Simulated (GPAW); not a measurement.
**How AlP absorbs and reflects light**

Wanted: where AlP starts to absorb, how strongly, and its refractive index. The cell comes from an older database entry, whose edges can differ from later determinations, mostly by under a per cent.

Method: DFT, PBE, plane-wave PAW (GPAW data sets), scalar-relativistic, RPA, optical limit, in GPAW 26.7.0.

The database entry behind the starting cell differs from later determinations by our own check (0.1 to 0.3 % short, probably kX units), so it need not match the best structure at ambient conditions.

## (1) The starting structure

Symmetry: F-43m, No. 216, cubic system. The conventional cell has a = 5.451 Å, b = 5.451 Å, c = 5.451 Å, α = 90.00°, β = 90.00°, γ = 90.00°. Nearest to P lie 4 Al at 2.36 Å. Nearest to Al lie 4 P at 2.36 Å. Farther neighbours are not listed.

As a file:

```cif
data_structure
_symmetry_space_group_name_H-M 'F-43m'
_symmetry_Int_Tables_number 216
_cell_length_a 5.4510
_cell_length_b 5.4510
_cell_length_c 5.4510
_cell_angle_alpha 90.000
_cell_angle_beta 90.000
_cell_angle_gamma 90.000
_cell_volume 161.97
loop_
_atom_site_label
_atom_site_type_symbol
_atom_site_symmetry_multiplicity
_atom_site_Wyckoff_symbol
_atom_site_fract_x
_atom_site_fract_y
_atom_site_fract_z
_atom_site_occupancy
P1 P 4 c 0.25000 0.25000 0.25000 1
Al1 Al 4 a 0.00000 0.00000 0.00000 1
```

## (2) Bands for the response

At the fixed density, many empty bands are solved on the mesh of the response, since the spectrum sums over them.

This step: DFT, PBE, plane-wave PAW (GPAW data sets), scalar-relativistic, bands at fixed density (GPAW 26.7.0).

Input file nscf.py:

```python
from ase.dft.bandgap import bandgap
from gpaw import GPAW, FermiDirac

calc = GPAW('gs.gpw').fixed_density(kpts={'size': (16, 16, 16), 'gamma': True}, nbands=22, convergence={'bands': 16},
                                    occupations=FermiDirac(0.001), txt='nscf.txt')
print('gap (eV)', bandgap(calc, output=None)[0])
print('direct gap (eV)', bandgap(calc, direct=True, output=None)[0])
calc.write('full.gpw', mode='all')
```

Run with:

```sh
$ OMP_NUM_THREADS=1 python nscf.py
```

Numbers of over 12 decimals in the logs are rounded to 6 here.

The program printed:

```text
Diagonalizing LCAO Hamiltonian
Converting LCAO to pw mode
convergence criteria:
- Maximum integral of absolute [eigenst]ate change: 4e-08 eV^2 / valence electron
maximum number of iterations: 150

SCF iterations
|iter     |      energy | eigst |  dens |
|iter:   1||             | +2.56 |       |
|iter:   2||             | +1.15 |       |
|iter:   3||             | -1.10 |       |
|iter:   4||             | -2.76 |       |
|iter:   5||             | -4.54 |       |
|iter:   6||             | -5.89 |       |
|iter:   7||             | -7.18 |       |
|iter:   8||             | -8.11c|       |
SCF steps: 8
  __  _  _
 | _ |_)|_||  |
 |__||  | ||/\| - 26.7.0

Versions:
  Python: 3.12.14
  ASE:    3.29.0
  Numpy:  2.5.5
  Scipy:  1.18.1
  Libxc:  7.0.0

Input parameters:
  mode=PW(ecut=450.000000),
  convergence={'bands': 16},
  gpts=array([20, 20, 20]),
  kpts=MonkhorstPack(size=(16, 16, 16), gamma=True),
  maxiter=150,
  nbands=22,
  occupations=Occupations(name='fermi-dirac', width=0.001, fixmagmom=False),
  parallel={},
  xc=XC(name='PBE')

--- standard output ---
gap (eV) 1.566568
direct gap (eV) 3.343292
```

Elapsed: 28 s, on 1 thread of Arm Neoverse V2, shared host; peak memory 0.2 GiB.

Read-outs, printed or worked out from the files:

```
gap on the k-mesh      : 1.567 eV
direct gap on the mesh : 3.343 eV
```

## (3) Dielectric function, RPA

Local fields let the induced charge screen the field inside the cell, which as a rule lowers ε, most along directions where the density is uneven.

This step: DFT, PBE, plane-wave PAW (GPAW data sets), scalar-relativistic, RPA, optical limit (GPAW 26.7.0).

Input file df.py:

```python
from gpaw.response.df import DielectricFunction

df = DielectricFunction('full.gpw', frequencies={'type': 'nonlinear', 'domega0': 0.03, 'omega2': 8},
                        ecut=50,
                        eta=0.15,
                        nbands=16,
                        txt='df.txt')
for direction in ['x']:
    df.get_dielectric_function(xc='RPA', direction=direction, filename=f'df_{direction}.csv')
```

Run with:

```sh
$ OMP_NUM_THREADS=1 python df.py
```

The program printed:

```text
Using integrator: PointIntegrator
NonLinearFrequencyDescriptor(from 0.000 to 35.755 eV, 419 points)
Nonperiodic BCs:  [False False False]
Using integrator: PointIntegrator
NonLinearFrequencyDescriptor(from 0.000 to 35.755 eV, 419 points)
Nonperiodic BCs:  [False False False]

Calculating chi0 body with:
    Ground state adapter containing:
    Number of spins: 1
    Number of kpoints: 4096
    Number of irreducible kpoints: 145
    Number of completely occupied states: 4
    Number of partially occupied states: 4

    Linear response parametrization:
    q_c: [0.0, 0.0, 0.0]
    Number of frequency points: 419
    Planewave cutoff: 50.0
    Number of bands: 16
    Number of planewaves: 27
    Broadening (eta): 0.15

Integrating chi0 body.

Symmetries of q_c:
    Direct symmetries (Uq -> q): 24
    Indirect symmetries (TUq -> q): 24
In total 48 allowed symmetries.

145 groups of equivalent kpoints. 96.4599609375% reduction.

Integral kind: spectral function

Calculating chi0 optical extensions with:
    Ground state adapter containing:
    Number of spins: 1
    Number of kpoints: 4096
    Number of irreducible kpoints: 145
    Number of completely occupied states: 4
    Number of partially occupied states: 4

    Linear response parametrization:
    Number of frequency points: 419
    Planewave cutoff: 50.0
    Number of bands: 16
    Number of planewaves: 27
    Broadening (eta): 0.15
Integrating chi0 head and wings.

Symmetries of q_c:
    Direct symmetries (Uq -> q): 24
    Indirect symmetries (TUq -> q): 24
In total 48 allowed symmetries.

145 groups of equivalent kpoints. 96.4599609375% reduction.

Integral kind: spectral function wings
```

The job ended after 4.7 s (1 thread; peak memory 0.21 GiB).

This step gave:

```
electronic dielectric constant ε∞, mean over x, y and z (by symmetry where fewer were run) : 7.567
main peak of Im epsilon, first axis                                                        : 4.484 eV
```

Some rows of df_x.csv (energy; Re and Im without local fields; Re and Im with them):

```text
0.000000, 8.632026, -0.000000, 7.567091, 0.000000
0.460735, 8.700573, 0.045290, 7.623755, 0.037433
0.943989, 8.929497, 0.099234, 7.812902, 0.081959
1.451455, 9.380931, 0.173370, 8.185531, 0.143011
1.984998, 10.187249, 0.293951, 8.850098, 0.242075
2.546682, 11.670911, 0.541003, 10.070907, 0.444977
3.138794, 14.897672, 1.342807, 12.727016, 1.112914
3.763875, 21.858463, 8.993442, 18.190014, 7.481215
4.424758, 11.210503, 28.475576, 10.670137, 21.970475
5.124608, -4.419693, 13.716152, -3.707386, 11.891397
5.866977, -4.978013, 11.040772, -2.913833, 9.196606
6.655862, -4.885221, 6.436152, -3.359382, 5.746112
7.495775, -4.038428, 4.216255, -2.745368, 4.095086
8.391833, -3.424103, 2.609273, -2.440360, 2.779356
9.349861, -2.559165, 1.794222, -1.868300, 2.127624
10.376517, -1.939643, 1.048657, -1.536793, 1.463777
11.479449, -1.367180, 0.659977, -1.172277, 0.995112
12.667487, -0.811533, 0.526886, -0.619515, 0.689139
13.950874, -0.419747, 0.308562, -0.326620, 0.405172
15.341572, -0.202760, 0.262067, -0.070216, 0.358126
16.853625, -0.022675, 0.172410, 0.096915, 0.330917
18.503643, 0.158311, 0.110775, 0.212628, 0.271614
```

Values under the direct gap are tails of Lorentzian lines. Im ε, E ∥ x against photon energy; read off at these points:

photon energy (eV), Im ε, E ∥ x and a bar:
```
      0.0        0.0 
      0.5        0.0 
      1.0        0.1 
      1.5        0.2 
      2.0        0.2 
      2.5        0.4 #
      3.0        0.9 #
      3.5        3.1 ####
      4.0       12.4 #################
      4.5       22.3 ##############################
      5.0       15.4 #####################
      5.5       11.5 ###############
      6.0        9.4 #############
      6.5        6.1 ########
      7.0        5.0 #######
      7.5        4.1 ######
      8.0        3.3 #####
      8.5        2.7 ####
      9.0        2.4 ###
      9.5        2.0 ###
     10.0        1.6 ##
     10.5        1.4 ##
     11.0        1.2 ##
     11.5        1.0 #
     12.0        0.8 #
     12.5        0.7 #
     13.0        0.7 #
     13.5        0.5 #
     14.0        0.4 #
     14.5        0.4 #
     15.0        0.3 
     15.5        0.3 
     16.0        0.3 
     16.5        0.3 
     17.0        0.3 
     17.5        0.3 
     18.0        0.3 
     18.5        0.3 
     19.0        0.2
```

Table of Re ε, E ∥ x by photon energy:

```
photon energy (eV)  Re ε, E ∥ x
                 0         7.57
                 1         7.84
                 2         8.87
                 3         11.9
                 4         17.1
                 5        -3.56
                 6        -2.70
                 7        -3.47
                 8        -2.28
                 9        -1.79
                10        -1.58
                11        -1.29
                12       -0.888
                13       -0.688
                14       -0.307
                15       -0.122
                16       0.0242
                17        0.110
                18        0.205
                19        0.240
```

Values under the direct gap are tails of Lorentzian lines. Table of Im ε, E ∥ x by photon energy; read off at these points:

```
photon energy (eV)  without local fields  with local fields
               0.0                     0                  0
               0.5                0.0493             0.0408
               1.0                 0.106             0.0878
               1.5                 0.182              0.150
               2.0                 0.298              0.246
               2.5                 0.512              0.421
               3.0                  1.03              0.852
               3.5                  3.72               3.14
               4.0                  15.3               12.4
               4.5                  28.3               22.3
               5.0                  17.3               15.4
               5.5                  15.0               11.5
               6.0                  11.1               9.42
               6.5                  6.65               6.12
               7.0                  5.29               5.03
               7.5                  4.21               4.09
               8.0                  3.50               3.34
               8.5                  2.47               2.67
               9.0                  2.19               2.35
               9.5                  1.73               2.05
              10.0                  1.34               1.64
              10.5                  1.02               1.40
              11.0                 0.861               1.25
              11.5                 0.650              0.982
              12.0                 0.547              0.759
              12.5                 0.504              0.668
              13.0                 0.425              0.675
              13.5                 0.311              0.462
              14.0                 0.316              0.408
              14.5                 0.298              0.411
              15.0                 0.272              0.348
              15.5                 0.243              0.337
              16.0                 0.222              0.325
              16.5                 0.207              0.337
              17.0                 0.160              0.328
              17.5                 0.138              0.283
              18.0                 0.133              0.268
              18.5                 0.111              0.272
              19.0                0.0809              0.212
```

The refractive index n and extinction k by photon energy:

```
photon energy (eV)      n        k
               0.0   2.75        0
               0.5   2.76  0.00738
               1.0   2.80   0.0157
               1.5   2.87   0.0262
               2.0   2.98   0.0412
               2.5   3.15   0.0667
               3.0   3.45    0.124
               3.5   4.03    0.389
               4.0   4.37     1.42
               4.5   3.94     2.83
               5.0   2.47     3.11
               5.5   2.31     2.48
               6.0   1.88     2.50
               6.5   1.29     2.37
               7.0   1.15     2.19
               7.5   1.04     1.96
               8.0  0.939     1.78
               8.5  0.779     1.71
               9.0  0.765     1.54
               9.5  0.683     1.50
              10.0  0.592     1.39
              10.5  0.531     1.31
              11.0  0.502     1.24
              11.5  0.423     1.16
              12.0  0.374     1.01
              12.5  0.365    0.914
              13.0  0.371    0.909
              13.5  0.298    0.775
              14.0  0.319    0.639
              14.5  0.336    0.611
              15.0  0.351    0.495
              15.5  0.378    0.446
              16.0  0.419    0.389
              16.5  0.477    0.353
              17.0  0.477    0.344
              17.5  0.476    0.297
              18.0  0.521    0.257
              18.5  0.528    0.257
              19.0  0.529    0.201
```

The reflectivity at normal incidence, E ∥ x has structure finer than the step of the table below, so its rows give means over 0.5 eV, whole bins alone (the curve runs from 0 to 19.1 eV). Peaks (eV: height): 5.03: 54.6, 6.28: 54.2, 11.71: 52.3, 13.25: 49.5.

Table of reflectivity at normal incidence, E ∥ x by photon energy; means over each step:

```
photon energy (eV)  reflectivity at normal incidence, E ∥ x (%)
               0.5                                         22.0
               1.0                                         22.5
               1.5                                         23.4
               2.0                                         24.8
               2.5                                         27.0
               3.0                                         30.5
               3.5                                         36.7
               4.0                                         43.4
               4.5                                         50.6
               5.0                                         52.6
               5.5                                         47.1
               6.0                                         50.1
               6.5                                         52.0
               7.0                                         50.6
               7.5                                         48.8
               8.0                                         47.6
               8.5                                         49.0
               9.0                                         45.6
               9.5                                         46.8
              10.0                                         46.8
              10.5                                         47.6
              11.0                                         47.2
              11.5                                         50.1
              12.0                                         48.9
              12.5                                         44.9
              13.0                                         45.1
              13.5                                         47.8
              14.0                                         40.4
              14.5                                         37.2
              15.0                                         32.5
              15.5                                         27.1
              16.0                                         22.3
              16.5                                         17.8
              17.0                                         17.3
              17.5                                         15.9
              18.0                                         12.8
              18.5                                         12.2
```

At chosen wavelengths:

```
wavelength (nm)     n      k  R (%)     1/α
           1064  2.82  0.019   22.7  4.5 µm
            633  2.97  0.040   24.6  1.3 µm
            532  3.08  0.056   26.1  753 nm
            365  3.88  0.281   35.0  103 nm
            308  4.37  1.471   43.6   17 nm
            248  2.48  3.114   54.5  6.3 nm
            193  1.33  2.446   53.3  6.3 nm
```

Below the direct gap, k and the depth come from the tails of the Lorentzian lines, not from transitions.

Rows near the edge hang on the gap, which this functional as a rule makes too small, and phonon-assisted absorption is left out.

## (4) Summary of results

```yaml
electronic_dielectric_constant_eps_infinity_mean_over_x_y_and_z_by_symmetry_where_fewer_were_run_rpa: 7.57
main_peak_of_im_epsilon_first_axis: 4.48 eV
```

In words: At this level (PBE, RPA) AlP has ε∞ = 7.57 and n = 2.78 at 1550 nm, and Im ε peaks at 4.5 eV. On the mesh the gap is 1.57 eV and the least direct gap 3.34 eV, so on this mesh the band edges lie at different points. Local fields change the static value along x from 8.63 to 7.57 (-12 %). Distinct maxima of Im ε, read by a parabola through the highest points, lie at 4.48 eV (22) and 5.59 eV (12). Excitons and phonon-assisted transitions are missing; PBE gaps are as a rule too small, which pulls the onset down and ε∞ up. The sum runs over mesh points, so small or evenly spaced maxima can still be ripples of the mesh. The curves end at 19 eV, about where the summed bands run out. Besides steps told in other documents, this task had 1 run with a known fault of program or setting; those not told in a step above aren't shown.

[Machine, clock and banner lines and Python warnings are left out of the logs.]

[Logs are printed without paths, hosts, clocks, repeated set-up lines and the standing remarks that a program may print on its own settings, such as how far it seeks lower states.]

[Hosts, paths, dates, database ids (printed as entryN), source tags and the programs' standing remarks are cut or masked in the printed files.]
